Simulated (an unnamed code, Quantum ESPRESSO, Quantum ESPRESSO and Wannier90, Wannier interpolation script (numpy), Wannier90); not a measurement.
**VPt2: intrinsic spin Hall effect**

Wanted: a Wannier model of VPt2 with spin–orbit coupling and its spin Hall conductivity.

Program: Quantum ESPRESSO and Wannier90. Level of theory: PBEsol, plane waves, spinors with spin–orbit coupling; Wannier interpolation. Results are calculated unless marked as measured.

Report form: the programs' logs are mostly left out.

### 1. Set-up

Symmetry: Immm, No. 71, orthorhombic system. Conventional cell: a = 2.730 Å, b = 3.800 Å, c = 8.323 Å, α = 90.00°, β = 90.00°, γ = 90.00°. Nearest to V lie 10 Pt at 2.69 to 2.84 Å and 2 V at 2.73 Å. Nearest to Pt lie 7 Pt at 2.65 to 2.79 Å and 5 V at 2.69 to 2.84 Å. Farther neighbours are not listed.

The cell is taken from the Crystallography Open Database. 

### 2. SCF on spinors

A spin Hall current needs spin–orbit coupling here, so the states are spinors from the start. The run fixes the density and the energy scale for the windows of the Wannier step.

File scf.in:

```
&control
  calculation = 'scf', prefix = 'w', outdir = './tmp', pseudo_dir = './pseudo'
/
&system
  ibrav = 0, nat = 3, ntyp = 2
  ecutwfc = 71
  occupations = 'smearing', smearing = 'fd', degauss = 0.003675
  nbnd = 81
  noncolin = .true., lspinorb = .true.
/
&electrons
  conv_thr = 1e-09, mixing_beta = 0.4, mixing_mode = 'plain', electron_maxstep = 100
/
CELL_PARAMETERS angstrom
 -1.36500000 1.90000000 4.16150000
 1.36500000 -1.90000000 4.16150000
 1.36500000 1.90000000 -4.16150000
ATOMIC_SPECIES
 V 1.0 V.upf
 Pt 1.0 Pt.upf
ATOMIC_POSITIONS crystal
 V 0.00000000 0.00000000 0.00000000
 Pt 0.65900000 0.65900000 0.00000000
 Pt 0.34100000 0.34100000 0.00000000
K_POINTS automatic
 9 9 9 0 0 0
```

Command:

```console
OMP_NUM_THREADS=1 mpirun -n 4 pw.x -nk 4 -in scf.in > scf.out
```

Run time: 8.9 min. Hardware: 4 MPI ranks of Intel Xeon at 2.70GHz, shared host; 36 min of CPU time.

Read from the output:

```yaml
fermi_energy: 21.93 eV
```

The run, held to time reversal, converged; its Fermi energy lies at 21.93 eV on this program's zero.

### 3. States along a path

A path that lies mostly off the mesh serves as the test of the interpolation.

File bands.in:

```
&control
  calculation = 'bands', prefix = 'w', outdir = './tmp', pseudo_dir = './pseudo', verbosity = 'low'
/
&system
  ibrav = 0, nat = 3, ntyp = 2
  ecutwfc = 71
  occupations = 'smearing', smearing = 'fd', degauss = 0.003675
  nbnd = 81
  noncolin = .true., lspinorb = .true.
/
&electrons
  conv_thr = 1e-09, mixing_beta = 0.4, mixing_mode = 'plain', electron_maxstep = 100, diago_full_acc = .true.
/
CELL_PARAMETERS angstrom
 -1.36500000 1.90000000 4.16150000
 1.36500000 -1.90000000 4.16150000
 1.36500000 1.90000000 -4.16150000
ATOMIC_SPECIES
 V 1.0 V.upf
 Pt 1.0 Pt.upf
ATOMIC_POSITIONS crystal
 V 0.00000000 0.00000000 0.00000000
 Pt 0.65900000 0.65900000 0.00000000
 Pt 0.34100000 0.34100000 0.00000000
K_POINTS crystal_b
6
 0.00000000 0.00000000 0.00000000 10
 0.50000000 0.50000000 -0.50000000 10
 0.27689710 0.72310290 -0.27689710 10
 -0.27689710 0.27689710 0.27689710 10
 0.00000000 0.00000000 0.00000000 10
 0.30211316 -0.30211316 0.30211316 10
```

Command:

```console
OMP_NUM_THREADS=1 mpirun -n 4 pw.x -nk 4 -in bands.in > bands.out
```

Elapsed: 1.9 min, on 4 MPI ranks.

### 4. States on the Wannier mesh

This interface needs every point of a uniform mesh, without symmetry, and many empty states for the outer window.

File nscf.in:

```
&control
  calculation = 'nscf', prefix = 'w', outdir = './tmp', pseudo_dir = './pseudo', verbosity = 'low'
/
&system
  ibrav = 0, nat = 3, ntyp = 2
  ecutwfc = 71
  occupations = 'smearing', smearing = 'fd', degauss = 0.003675
  nbnd = 134
  noncolin = .true., lspinorb = .true.
  nosym = .true., noinv = .true.
/
&electrons
  conv_thr = 1e-09, mixing_beta = 0.4, mixing_mode = 'plain', electron_maxstep = 100, diago_full_acc = .true.
/
CELL_PARAMETERS angstrom
 -1.36500000 1.90000000 4.16150000
 1.36500000 -1.90000000 4.16150000
 1.36500000 1.90000000 -4.16150000
ATOMIC_SPECIES
 V 1.0 V.upf
 Pt 1.0 Pt.upf
ATOMIC_POSITIONS crystal
 V 0.00000000 0.00000000 0.00000000
 Pt 0.65900000 0.65900000 0.00000000
 Pt 0.34100000 0.34100000 0.00000000
K_POINTS crystal
216
 0.0000000000 0.0000000000 0.0000000000 0.00462963
 0.0000000000 0.0000000000 0.1666666667 0.00462963
 0.0000000000 0.0000000000 0.3333333333 0.00462963
 ... (the rest of the uniform mesh)
```

Command:

```console
OMP_NUM_THREADS=1 mpirun -n 4 pw.x -nk 4 -in nscf.in > nscf.out
```

Run time: 18 min. Hardware: 4 MPI ranks; 73 min of CPU time.

### 5. The interface to Wannier90

Overlaps between neighbouring points give spreads and the position operator; the spin matrices serve the spin current.

File pw2wan.in:

```
&inputpp
  outdir = './tmp', prefix = 'w', seedname = 'w'
  write_mmn = .true., write_amn = .true., write_spn = .true., spn_formatted = .true.
/
```

Command:

```console
OMP_NUM_THREADS=1 mpirun -n 4 pw2wannier90.x -in pw2wan.in > pw2wannier90.out
```

Wall time 3.4 min (4 MPI ranks); 13 min of CPU time.

### 6. Wannier90

Wannier90 first disentangles the subspace, then fixes the gauge.

File w.win:

```
num_wann = 54
num_bands = 110
exclude_bands = 1-24
dis_win_max = 65.36
dis_froz_max = 24.93
dis_num_iter = 200
dis_conv_tol = 1e-7
dis_mix_ratio = 0.8
num_iter = 200
conv_tol = 1e-6
conv_window = 4
num_print_cycles = 50
guiding_centres = true
spinors = true
spn_formatted = true
write_u_matrices = true
begin projections
f=0.000000,0.000000,0.000000:s;p;d
f=0.659000,0.659000,0.000000:s;p;d
f=0.341000,0.341000,0.000000:s;p;d
end projections
begin unit_cell_cart
ang
 -1.36500000 1.90000000 4.16150000
 1.36500000 -1.90000000 4.16150000
 1.36500000 1.90000000 -4.16150000
end unit_cell_cart
begin atoms_frac
V 0.00000000 0.00000000 0.00000000
Pt 0.65900000 0.65900000 0.00000000
Pt 0.34100000 0.34100000 0.00000000
end atoms_frac
mp_grid = 6 6 6
begin kpoints
 0.0000000000 0.0000000000 0.0000000000
 0.0000000000 0.0000000000 0.1666666667
 0.0000000000 0.0000000000 0.3333333333
 ... (the rest of the uniform mesh)
end kpoints
```

Command:

```console
OMP_NUM_THREADS=1 mpirun -n 4 wannier90.x w > wannier90.out
```

Wannier90's subspace iteration was stopped at its cap, which is common practice; the check of the interpolation is the first test of the model.

This step gave:

| Item | Value |
| --- | --- |
| gauge-invariant spread | 42.15 Å² |
| diagonal spread | 0.01386 Å² |
| off-diagonal spread | 11.52 Å² |
| total spread | 53.68 Å² |

### 7. Check of the interpolation

Before any sum the model is held against the path.

File w.win:

```
(the same file with)
geninterp = true
```

Command:

```console
OMP_NUM_THREADS=1 postw90.x w > geninterp.out
```

Wannier model against the run's bands. Electronic bands along the path, in eV, zero at the Fermi level; # counts the bands kept:

```csv
point,#21,#22,#23,#24,#25,#26,#27,#28
Γ,-0.93,-0.93,-0.83,-0.83,0.05,0.05,1.00,1.00
halfway,-1.06,-1.06,-0.36,-0.36,-0.05,-0.04,1.22,1.22
X,-0.75,-0.75,-0.27,-0.27,1.31,1.31,1.53,1.53
halfway,-0.76,-0.75,0.28,0.29,0.39,0.39,1.10,1.10
F2,0.60,0.60,0.87,0.87,1.10,1.11,1.25,1.25
halfway,0.76,0.76,1.03,1.03,1.49,1.49,1.69,1.69
Σ0,0.60,0.60,0.87,0.87,1.10,1.11,1.25,1.25
halfway,-0.34,-0.34,0.29,0.29,0.95,0.95,1.65,1.65
Γ,-0.93,-0.93,-0.83,-0.83,0.05,0.05,1.00,1.00
halfway,-1.20,-1.20,-0.77,-0.76,-0.59,-0.59,1.63,1.63
Y0,-1.24,-1.24,-0.69,-0.69,-0.40,-0.40,0.89,0.89
```

The same for DFT:

```
point    #21    #22    #23    #24    #25    #26   #27   #28
    Γ  -0.93  -0.93  -0.83  -0.83   0.05   0.05  1.00  1.00
    X  -0.75  -0.75  -0.27  -0.27   1.31   1.31  1.53  1.53
   F2   0.61   0.61   0.88   0.88   1.11   1.11  1.26  1.26
   Σ0   0.61   0.61   0.88   0.88   1.11   1.11  1.26  1.26
    Γ  -0.93  -0.93  -0.83  -0.83   0.05   0.05  1.00  1.00
   Y0  -1.24  -1.24  -0.69  -0.69  -0.40  -0.40  0.89  0.89
```

This step gave:

| Quantity | Value |
| --- | --- |
| miss along the path near the Fermi energy, r.m.s. | 0.0045 eV |
| miss along the path near the Fermi energy, largest | 0.0367 eV |

### 8. Berry-phase sums

The spin Berry curvature peaks sharply where spin–orbit coupling splits states near the Fermi energy, so the sum is repeated on finer meshes, and a temperature smooths the occupation step.

A script takes Wannier90's subspace and gauge as they are, with no iterations of its own, and reads the exact spin matrices. Pairs of states closer than 0.02 eV are damped in the spin and orbital sums (the key broadening serves the optics alone). Meshes are rounded to multiples of the Wannier mesh, and the results are averaged over the point group, which imposes its zeros and equalities. The key l_leaves_out drops the listed p shells from the orbital operator. 

File berry.in:

```
seed = w
model = wannier90
reduce_mesh = true
fermi_energy = 21.93474
temperature = 300
threads = 4
electrons = 25
meshes = 12 12 12  30 30 30  48 48 48
outer_window = 11.94 65.36
frozen_window = 11.94 24.93
l_leaves_out = 2 5 8  # p shells of the metals
broadening = 0.2
```

Command:

```console
python berry.py berry.in
```

It took 2 min on 4 threads; peak memory 1.9 GiB.

The model follows the run's bands within 1.5 eV of the Fermi energy to 4.5 meV r.m.s. and 37 meV at worst, inside the 50 and 400 meV that were set as limits.

On the meshes from coarse to fine the spin Hall component z:xy at 300 K reads 96, 117 and 119 (hbar/e) S/cm. The last step changes it by about 1 %.

T = 300 K, mesh [48, 48, 48]. Spin Hall conductivity against shift of the Fermi energy, zero at the neutral filling; values in (hbar/e) S/cm:

| shift of the Fermi energy (eV) | z:xy | x:yz | y:zx |
| --- | --- | --- | --- |
| -1.50 | 265 | 43 | 813 |
| -1.35 | 426 | 94.9 | 1154 |
| -1.20 | 731 | 295 | 951 |
| -1.05 | 794 | 580 | 855 |
| -0.95 | 587 | 549 | 968 |
| -0.80 | 99.2 | 324 | 1028 |
| -0.65 | 2.9 | 46.4 | 737 |
| -0.50 | 58.8 | 112 | 397 |
| -0.35 | 77.6 | 247 | 279 |
| -0.20 | 96.6 | 355 | 287 |
| -0.05 | 114 | 437 | 312 |
| 0.00 | 119 | 457 | 326 |
| 0.05 | 123 | 470 | 344 |
| 0.20 | 155 | 476 | 390 |
| 0.35 | 224 | 466 | 442 |
| 0.50 | 408 | 417 | 456 |
| 0.65 | 651 | 350 | 542 |
| 0.80 | 1003 | 638 | 651 |
| 0.95 | 1242 | 1093 | 1291 |
| 1.05 | 1069 | 1123 | 1623 |
| 1.20 | 653 | 1252 | 1494 |
| 1.35 | 751 | 1770 | 1490 |
| 1.50 | 1055 | 1870 | 1551 |

Lorentzian half width 0.2 eV; sound only where both levels lie in the frozen window. The interband conductivity by photon energy:

```
photon energy (eV)  Re xx (S/cm)  Re yy (S/cm)  Re zz (S/cm)
            0.0000          1624          1568          2507
            0.2500          2072          1918          3192
            0.5000          2661          2822          3938
            0.7500          3442          4035          4755
            1.0000          4433          5459          6130
            1.2500          5407          6800          8042
            1.5000          6851          8166         10813
            1.7500          8259          9718         12625
            2.0000          9408         10391         12254
            2.2500         10616         10698         12021
            2.5000         10751         11053         11353
            2.7500          9675         11134         10157
            3.0000          8342         10182          8923
            3.2500          7068          9168          7971
            3.5000          6177          8378          7259
            3.7500          5698          7414          6595
            4.0000          5343          6760          6031
            4.2500          4939          6328          5655
            4.5000          4763          6104          5349
            4.7500          4721          5848          4977
            5.0000          4665          5389          4803
            5.2500          4691          4935          4694
            5.5000          4595          4464          4476
            5.7500          4439          4146          4317
            6.0000          4396          3971          4122
```

### 9. Spin Hall conductivity by postw90

postw90 gives one component by its own formula, as a check of size and sign.

File w.win:

```
(the same file with)
berry = true
berry_task = shc
shc_method = qiao
berry_kmesh = 12 12 12
shc_alpha = 2
shc_beta = 3
shc_gamma = 1
kubo_adpt_smr = false
kubo_smr_fixed_en_width = 0.05
fermi_energy_min = 20.9347
fermi_energy_max = 22.9347
fermi_energy_step = 0.1
```

Command:

```console
OMP_NUM_THREADS=1 mpirun -n 4 postw90.x w > shc.out
```

T = 0 K, mesh [12, 12, 12]. Table of spin Hall conductivity, x:yz by shift of the Fermi energy, zero at the Fermi energy typed for the model:

```csv
shift of the Fermi energy (eV),"spin Hall conductivity, x:yz ((hbar/e) S/cm)"
-1.000,592
-0.900,608
-0.800,218
-0.700,-38
-0.600,-83.9
-0.500,-38
-0.400,126
-0.300,245
-0.200,354
-0.100,422
0.000,503
0.100,500
0.200,452
0.300,283
0.400,483
0.500,517
0.600,583
0.700,366
0.800,753
0.900,914
1.000,1012
```

The scan is centred on the Fermi energy typed for the model. At zero temperature and on this coarse mesh it is a rough check: at zero shift it gives 503, and the dense sum at 300 K gave 457 for this component. The two also damp close pairs of states differently (0.05 and 0.02 eV), which matters where spin–orbit splittings are that small.

### 10. By hand

The volume an atom is 14.39 Å³, and its cube root, d = 2.43 Å, serves as a length scale. One conductance quantum over that length gives (e²/h)/d = 3.874×10⁻⁵ S / 2.43×10⁻⁸ cm = 1594 S/cm. The computed 119 (ħ/e) × S/cm is 0.07 of that. For a sample with a resistivity of 50 μΩ cm (σ = 2×10⁴ S/cm, a value assumed for the example) the spin Hall angle, θ = (2e/ħ) σ_s/σ, would be 2 × 119/20000 = 1.2 %; authors who leave out the factor 2 quote half of that.

### 11. Results

```
spin Hall conductivity z:xy (spin:current,field) at 300 K : 119 (hbar/e) S/cm
Wannier functions                                         : 54, miss along the path 4.5 meV r.m.s. near the Fermi energy
```

What this shows: The spin Hall conductivity z:xy is 119 (hbar/e) S/cm. Within ±1.0 eV this spin Hall component is largest in size, about 1242, with the Fermi energy shifted by 0.95 eV; away from zero shift the mesh wasn't checked. The largest component of the tensor is another one, x:yz with 457 on the last mesh and 459 on the one before. Along the transition series the intrinsic spin Hall conductivity tends to be negative up to about seven s and d electrons an atom and positive beyond, following the sign of L·S. This crystal has 8.3, near the change of sign. Only the intrinsic part is computed; wherever there are carriers, scattering adds side-jump and skew parts of either sign.

[Logs and program files are shortened in this print: banners, set-up blocks, solver, clock and traceback lines can be left out without a mark of their own.]

[Logs are printed without paths, hosts, clocks, repeated set-up lines and the standing remarks that a program may print on its own settings, such as how far it seeks lower states.]

[Hosts, paths, dates, database ids (printed as entryN), source tags and the programs' standing remarks are cut or masked in the printed files.]

[Where a cell is said to come from a database of computed structures, the database is the Materials Project.]

[Lattice constants of own cells that a recipe calls measured were typed without a cited source.]

[This study's Quantum ESPRESSO runs used version 7.5.]
